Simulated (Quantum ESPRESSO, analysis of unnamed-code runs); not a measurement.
# Migration in BaLiF3 (Pm-3m): V_Li hop (4.0 Å), charge −1 (Quantum ESPRESSO), part 2 of 4

Aim: the barrier of one jump in BaLiF3 (Pm-3m) at charge −1: V_Li hop (4.0 Å). The model is a cell of 40 host atoms with 1 Li taken out; Li is the atom that moves.

Quantum ESPRESSO 7.5; Quantum ESPRESSO plane-wave DFT, PBEsol, GBRV 1.5 PBEsol potentials; nudged elastic band between two relaxed defect structures at fixed charge in a uniform background.

So far: Starting point; Relaxation of the start point, charge −1.

## (3) Relaxation of the end point, charge −1

Level of this step: Quantum ESPRESSO plane-wave DFT, PBEsol, GBRV 1.5 PBEsol potentials; relaxation of all atoms of a defect supercell at fixed charge in a uniform background (Quantum ESPRESSO).

The end point is relaxed in the same cell and settings, so that the two energies compare. Atoms more than 3.2 Å from the middle of the hop start where the first relaxation left them, the nearer ones on or close to their ideal places, with small random displacements.

Contents of pw.in:

```
&CONTROL
  calculation = 'relax'
  prefix = 'pwscf'
  outdir = './tmp'
  pseudo_dir = './pseudo'
  tprnfor = .true.
  disk_io = 'low'
  nstep = 70
  forc_conv_thr = 0.00078
  etot_conv_thr = 0.0001
/
&SYSTEM
  ibrav = 0
  nat = 39
  ntyp = 3
  ecutwfc = 40
  ecutrho = 324
  nbnd = 139
  occupations = 'fixed'
  tot_charge = -1
  nosym = .true.
/
&ELECTRONS
  conv_thr = 4d-08
  electron_maxstep = 100
  mixing_beta = 0.5
/
&IONS
  ion_dynamics = 'bfgs'
/
ATOMIC_SPECIES
Ba   137.3270 ba_pbesol_v1.uspp.F.UPF
Li     6.9400 li_pbesol_v1.4.uspp.F.UPF
F     18.9984 f_pbesol_v1.4.uspp.F.UPF
CELL_PARAMETERS angstrom
   7.9292098665    0.0000000000    0.0000000000
   0.0000000000    7.9292098665    0.0000000000
   0.0000000000    0.0000000000    7.9292098665
ATOMIC_POSITIONS crystal
Ba    -0.0000180754    0.0006946223   -0.0010524718
Li    -0.2491038356    0.2508774777    0.2498679165
F     -0.0010190378    0.2506330524    0.2503890123
F      0.2492447941    0.2506274519   -0.0007915124
F      0.2497116136    0.0012255949    0.2500726246
Ba    -0.0006162086    0.0006589515    0.4991187545
[... 2 atom lines left out ...]
F      0.2503177092    0.2490766887    0.4992018265
[... 1 atom line left out ...]
Ba    -0.0002825855    0.5000475482    0.0012281728
[... 3 atom lines left out ...]
F      0.2491380834    0.4996526897    0.2508526425
[... 7 atom lines left out ...]
F      0.7505547961    0.2500711417    0.0011303380
F      0.7501540914    0.0006050604    0.2489042439
[... 3 atom lines left out ...]
F      0.7499186293    0.2494905011    0.4988492118
[... 10 atom lines left out ...]
F      0.7498684854    0.5023731119    0.7512608490
K_POINTS gamma
```

On the command line:

```sh
> OMP_NUM_THREADS=1 mpirun -n 8 pw.x -in pw.in > pw.out
```

Output:

```text
[shortened: banners, details of potentials and solvers, and blank lines are left out]
[banner, memory and clock lines left out]
     gamma-point specific algorithms are used
     bravais-lattice index     =            0
     lattice parameter (alat)  =      14.9840  a.u.
     unit-cell volume          =    3364.2351 (a.u.)^3
     number of atoms/cell      =           39
     number of atomic types    =            3
     number of electrons       =       270.00
     number of Kohn-Sham states=          139
     kinetic-energy cutoff     =      40.0000  Ry
     charge density cutoff     =     324.0000  Ry
     scf convergence threshold =      4.0E-08
     mixing beta               =       0.5000
     number of iterations used =            8  plain     mixing
     energy convergence thresh.=      1.0E-04
     force convergence thresh. =      7.8E-04
     Exchange-correlation= SLA  PW   PSX  PSC
                           (   1   4  10   8   0   0   0)
     nstep                     =           70
     crystal axes: (cart. coord. in units of alat)
               a(1) = (   1.000000   0.000000   0.000000 )
               a(2) = (   0.000000   1.000000   0.000000 )
               a(3) = (   0.000000   0.000000   1.000000 )
     PseudoPot. # 1 for Ba read from file:
     ba_pbesol_v1.uspp.F.UPF
     Pseudo is Ultrasoft + core correction, Zval = 10.0
[...]
PseudoPot. # 2 for Li read from file:
     li_pbesol_v1.4.uspp.F.UPF
     Pseudo is Ultrasoft, Zval =  3.0
     PseudoPot. # 3 for F  read from file:
     f_pbesol_v1.4.uspp.F.UPF
     Pseudo is Ultrasoft, Zval =  7.0
     atomic species   valence    mass     pseudopotential
     Ba               10.00   137.32700     Ba( 1.00)
     Li                3.00     6.94000     Li( 1.00)
     F                 7.00    18.99840     F ( 1.00)
     No symmetry found
     site n.     atom                  positions (alat units)
         1        Ba     tau(   1) = (  -0.0000181   0.0006946  -0.0010525  )
         2        Li     tau(   2) = (  -0.2491038   0.2508775   0.2498679  )
         3        F      tau(   3) = (  -0.0010190   0.2506331   0.2503890  )
         4        F      tau(   4) = (   0.2492448   0.2506275  -0.0007915  )
         5        F      tau(   5) = (   0.2497116   0.0012256   0.2500726  )
         6        Ba     tau(   6) = (  -0.0006162   0.0006590   0.4991188  )
         7        Li     tau(   7) = (   0.2494064   0.2495606   0.7507201  )
         8        F      tau(   8) = (   0.0022784   0.2507284   0.7498628  )
[...]
number of k points=     1
                       cart. coord. in units 2pi/alat
        k(    1) = (   0.0000000   0.0000000   0.0000000), wk =   2.0000000
     Dense  grid:   165547 G-vectors     FFT dimensions: (  90,  90,  90)
     Smooth grid:    57561 G-vectors     FFT dimensions: (  64,  64,  64)
     starting charge     265.7338, renormalised to     270.0000
     Self-consistent Calculation
     iteration #  1     ecut=    40.00 Ry     beta= 0.50
     total energy              =   -1831.39931033 Ry
     estimated scf accuracy    <       1.58007002 Ry
     iteration #  2     ecut=    40.00 Ry     beta= 0.50
     total energy              =   -1831.82771142 Ry
     estimated scf accuracy    <       0.29976487 Ry
     iteration #  3     ecut=    40.00 Ry     beta= 0.50
     total energy              =   -1831.86085235 Ry
     estimated scf accuracy    <       0.02567575 Ry
[...]
estimated scf accuracy    <       0.00000132 Ry
     iteration #  8     ecut=    40.00 Ry     beta= 0.50
     total energy              =   -1831.86508380 Ry
     estimated scf accuracy    <       0.00000202 Ry
     iteration #  9     ecut=    40.00 Ry     beta= 0.50
     total energy              =   -1831.86508384 Ry
     estimated scf accuracy    <       0.00000033 Ry
     iteration # 10     ecut=    40.00 Ry     beta= 0.50
     End of self-consistent calculation
          k = 0.0000 0.0000 0.0000 (  7182 PWs)   bands (ev):
   -35.8116 -35.7493 -35.4799 -35.4384 -35.3156 -34.9009 -34.8931 -18.6544
   -18.4864 -18.4762 -18.4711 -18.3625 -18.3512 -18.3468 -18.2838 -15.1558
   -15.0922 -15.0611 -15.0364 -15.0273 -14.9065 -14.8817 -14.7888 -14.7611
   -14.7328 -14.6959 -14.6736 -14.6381 -14.5608 -14.4751 -14.4683 -14.3326
   -14.2864 -13.7597 -13.5817 -13.4020 -13.3761 -13.3320 -13.2273  -4.2753
    -4.2731  -4.2715  -3.9326  -3.9272  -3.9227  -3.8786  -3.8734  -3.8717
    -3.6094  -3.6064  -3.6007  -3.5981  -3.5954  -3.4922  -3.4358  -3.4333
    -3.4280  -3.3734  -3.3656  -3.3637  -3.2496  -3.2466  -3.1540   2.0135
[...]
highest occupied, lowest unoccupied level (ev):     5.7982   11.3974
!    total energy              =   -1831.86508391 Ry
     estimated scf accuracy    <          6.2E-09 Ry
     The total energy is the sum of the following terms:
     one-electron contribution =    -512.79203006 Ry
     hartree contribution      =     420.70233934 Ry
     xc contribution           =    -468.52848953 Ry
     ewald contribution        =   -1271.24690367 Ry
     convergence has been achieved in  10 iterations
     Forces acting on atoms (cartesian axes, Ry/au):
     atom    1 type  1   force =     0.03246820    0.01721655    0.01995515
     atom    2 type  2   force =     0.00467685   -0.00088545   -0.00002730
     atom    3 type  3   force =    -0.03665823   -0.00010689   -0.00007525
     atom    4 type  3   force =    -0.00102635   -0.00077714   -0.03212335
     atom    5 type  3   force =    -0.00136318   -0.03494359   -0.00051459
     atom    6 type  1   force =     0.03448747    0.01903441   -0.01852332
     atom    7 type  2   force =     0.00057717    0.00108820   -0.00155515
     atom    8 type  3   force =    -0.01622515   -0.00115234   -0.00039309
[...]
Total force =     0.156522     Total SCF correction =     0.000133
     BFGS Geometry Optimization
     Energy error            =      2.4E-02 Ry
     Gradient error          =      5.5E-02 Ry/Bohr
     number of scf cycles    =   1
     number of bfgs steps    =   0
     energy             new  =   -1831.8650839145 Ry
     new trust radius        =       0.0551774613 bohr
     new conv_thr            =       0.0000000400 Ry
ATOMIC_POSITIONS (crystal)
Ba               0.0021487772        0.0018436155        0.0002792889
Li              -0.2487917132        0.2508183847        0.2498660947
F               -0.0034655235        0.2506259190        0.2503839901
F                0.2491762979        0.2505755872       -0.0029353505
F                0.2496206381       -0.0011064599        0.2500382823
Ba               0.0016854058        0.0019292645        0.4978825506
Li               0.2494449349        0.2496331782        0.7506162788
F                0.0011956134        0.2506514555        0.7498365257
[...]
Self-consistent Calculation
[...]
iteration #  3     ecut=    40.00 Ry     beta= 0.50
     total energy              =   -1831.92128489 Ry
     estimated scf accuracy    <       0.00000041 Ry
     iteration #  4     ecut=    40.00 Ry     beta= 0.50
     total energy              =   -1831.92128495 Ry
     estimated scf accuracy    <       0.00000003 Ry
     iteration #  5     ecut=    40.00 Ry     beta= 0.50
     total energy              =   -1831.92128495 Ry
     estimated scf accuracy    <          3.6E-09 Ry
     iteration #  6     ecut=    40.00 Ry     beta= 0.50
[...]
k = 0.0000 0.0000 0.0000 (  7182 PWs)   bands (ev):
   -35.2124 -35.2118 -35.2055 -35.1493 -35.0531 -35.0478 -35.0475 -18.6568
   -18.4834 -18.4833 -18.4833 -18.3608 -18.3607 -18.3606 -18.2916 -14.8800
   -14.8798 -14.7129 -14.6810 -14.6807 -14.6806 -14.5968 -14.5932 -14.5928
   -14.5927 -14.5355 -14.5347 -14.4237 -14.4233 -14.4198 -14.3550 -14.2188
   -14.2002 -14.1974 -14.1901 -14.1894 -14.1887 -14.0262 -14.0249  -4.2742
    -4.2740  -4.2739  -3.9310  -3.9309  -3.9306  -3.8724  -3.8722  -3.8719
    -3.6145  -3.6143  -3.6141  -3.5844  -3.5841  -3.5477  -3.4316  -3.4314
    -3.4313  -3.3774  -3.3774  -3.3773  -3.2396  -3.2396  -3.1827   2.2453
[...]
highest occupied, lowest unoccupied level (ev):     5.0441   11.4055
!    total energy              =   -1831.92128495 Ry
     estimated scf accuracy    <          2.5E-10 Ry
[...]
convergence has been achieved in   6 iterations
     Forces acting on atoms (cartesian axes, Ry/au):
     atom    1 type  1   force =     0.00046327    0.00037375    0.00057444
     atom    2 type  2   force =     0.00079665   -0.00005733    0.00008627
     atom    3 type  3   force =    -0.00059864   -0.00006951    0.00005844
     atom    4 type  3   force =     0.00009278    0.00001963    0.00017941
     atom    5 type  3   force =     0.00007814    0.00008125    0.00009608
     atom    6 type  1   force =     0.00039815    0.00028044   -0.00018211
     atom    7 type  2   force =    -0.00007010    0.00002643    0.00007413
     atom    8 type  3   force =    -0.00005562   -0.00006759    0.00001368
[...]
Total force =     0.002993     Total SCF correction =     0.000044
[...]
number of scf cycles    =  11
     number of bfgs steps    =  10
     energy             old  =   -1831.9212291623 Ry
     energy             new  =   -1831.9212849543 Ry
     CASE: energy            _new < energy            _old
     new trust radius        =       0.0022990656 bohr
[...]
ATOMIC_POSITIONS (crystal)
Ba               0.0048499780        0.0050156107        0.0046585866
Li              -0.2505521940        0.2502674059        0.2499844218
F               -0.0139192127        0.2504452745        0.2504289296
F                0.2492756981        0.2501211871       -0.0138568227
F                0.2495851167       -0.0135811933        0.2498736576
Ba               0.0049434737        0.0053027686        0.4948388819
Li               0.2499945895        0.2501587780        0.7499576798
F               -0.0026066067        0.2499459447        0.7495639452
[...]
Self-consistent Calculation
     iteration #  1     ecut=    40.00 Ry     beta= 0.50
     total energy              =   -1831.92129804 Ry
     estimated scf accuracy    <       0.00000638 Ry
     iteration #  2     ecut=    40.00 Ry     beta= 0.50
     total energy              =   -1831.92129902 Ry
     estimated scf accuracy    <       0.00000087 Ry
     iteration #  3     ecut=    40.00 Ry     beta= 0.50
     total energy              =   -1831.92129917 Ry
     estimated scf accuracy    <       0.00000010 Ry
     iteration #  4     ecut=    40.00 Ry     beta= 0.50
     total energy              =   -1831.92129919 Ry
     estimated scf accuracy    <          6.0E-09 Ry
     iteration #  5     ecut=    40.00 Ry     beta= 0.50
     total energy              =   -1831.92129919 Ry
     estimated scf accuracy    <          1.0E-09 Ry
     iteration #  6     ecut=    40.00 Ry     beta= 0.50
     End of self-consistent calculation
          k = 0.0000 0.0000 0.0000 (  7182 PWs)   bands (ev):
   -35.2078 -35.2073 -35.2068 -35.1359 -35.0554 -35.0551 -35.0540 -18.6570
   -18.4836 -18.4835 -18.4835 -18.3609 -18.3608 -18.3608 -18.2918 -14.8802
   -14.8802 -14.7123 -14.6816 -14.6814 -14.6812 -14.5942 -14.5938 -14.5935
   -14.5934 -14.5356 -14.5353 -14.4172 -14.4168 -14.4166 -14.3557 -14.2220
   -14.1941 -14.1938 -14.1936 -14.1935 -14.1925 -14.0299 -14.0293  -4.2744
    -4.2743  -4.2742  -3.9314  -3.9313  -3.9311  -3.8725  -3.8723  -3.8721
    -3.6145  -3.6144  -3.6142  -3.5847  -3.5845  -3.5476  -3.4318  -3.4317
    -3.4315  -3.3774  -3.3774  -3.3774  -3.2398  -3.2398  -3.1826   2.2460
[...]
highest occupied, lowest unoccupied level (ev):     5.0401   11.4054
!    total energy              =   -1831.92129919 Ry
     estimated scf accuracy    <          1.1E-10 Ry
     The total energy is the sum of the following terms:
     one-electron contribution =    -520.81953664 Ry
     hartree contribution      =     424.73790084 Ry
     xc contribution           =    -468.63581073 Ry
     ewald contribution        =   -1267.20385266 Ry
     convergence has been achieved in   6 iterations
     Forces acting on atoms (cartesian axes, Ry/au):
     atom    1 type  1   force =     0.00013600    0.00027525    0.00043728
     atom    2 type  2   force =     0.00067941   -0.00004526    0.00007837
     atom    3 type  3   force =    -0.00042755   -0.00006076    0.00005002
     atom    4 type  3   force =     0.00006192    0.00003383    0.00005034
     atom    5 type  3   force =     0.00005175   -0.00006141    0.00009179
     atom    6 type  1   force =     0.00008157    0.00019956   -0.00008546
     atom    7 type  2   force =    -0.00010499    0.00001477    0.00005160
     atom    8 type  3   force =     0.00025622   -0.00004829    0.00002692
[...]
Total force =     0.001895     Total SCF correction =     0.000022
     Energy error            =      1.4E-05 Ry
     Gradient error          =      6.8E-04 Ry/Bohr
     bfgs converged in  12 scf cycles and  11 bfgs steps
     (criteria: energy <  1.0E-04 Ry, force <  7.8E-04 Ry/Bohr)
     End of BFGS Geometry Optimization
     Final energy             =   -1831.9212991864 Ry
Begin final coordinates
ATOMIC_POSITIONS (crystal)
Ba               0.0048499780        0.0050156107        0.0046585866
Li              -0.2505521940        0.2502674059        0.2499844218
F               -0.0139192127        0.2504452745        0.2504289296
F                0.2492756981        0.2501211871       -0.0138568227
F                0.2495851167       -0.0135811933        0.2498736576
Ba               0.0049434737        0.0053027686        0.4948388819
Li               0.2499945895        0.2501587780        0.7499576798
F               -0.0026066067        0.2499459447        0.7495639452
[...]
End final coordinates
```

The steps of the relaxation:

```csv
step,energy less that of the first step (eV)
0,0.0000
1,-0.2928
2,-0.5065
3,-0.6802
4,-0.7353
5,-0.7444
6,-0.7544
7,-0.7623
8,-0.7630
9,-0.7639
10,-0.7647
11,-0.7648
```

The atoms that moved most (Å):

```csv
atom,dx,dy,dz,length
F22,0.215,0.004,0.003,0.215
F5,-0.001,-0.117,-0.002,0.117
F9,-0.001,0.008,0.116,0.116
F15,0.006,0.114,-0.004,0.114
F4,0.000,-0.004,-0.104,0.104
F3,-0.102,-0.001,0.000,0.102
Ba30,-0.080,0.007,-0.005,0.081
Ba25,-0.079,-0.007,-0.003,0.080
```

Neighbours of Li2 at the end:

```csv
atom,distance (Å)
F22,1.871
F3,1.876
F23,1.998
F34,1.999
F24,2.000
F28,2.000
Ba30,3.407
Ba25,3.409
Ba21,3.409
Ba35,3.410
Ba6,3.413
Ba11,3.413
Ba1,3.416
Ba16,3.416
```

Numbers from this step:

| Quantity | Value |
| --- | --- |
| highest filled level | 5.040 eV |
| lowest empty level | 11.41 eV |
| r.m.s. move of the farther half of the atoms | 0.03277 Å |
| largest move from the ideal geometry of this structure, a common shift of the far atoms taken out | 0.1107 Å |

The relaxation gained 0.765 eV and ended with a largest force component of 0.017 eV/Å. The end lies within 1 meV of the start.

(Continued in part 3 of 4.)

[Logs are printed without paths, hosts, clocks, repeated set-up lines and the standing remarks that a program may print on its own settings, such as how far it seeks lower states.]

[Hosts, paths, dates, database ids (printed as entryN), source tags and the programs' standing remarks are cut or masked in the printed files.]
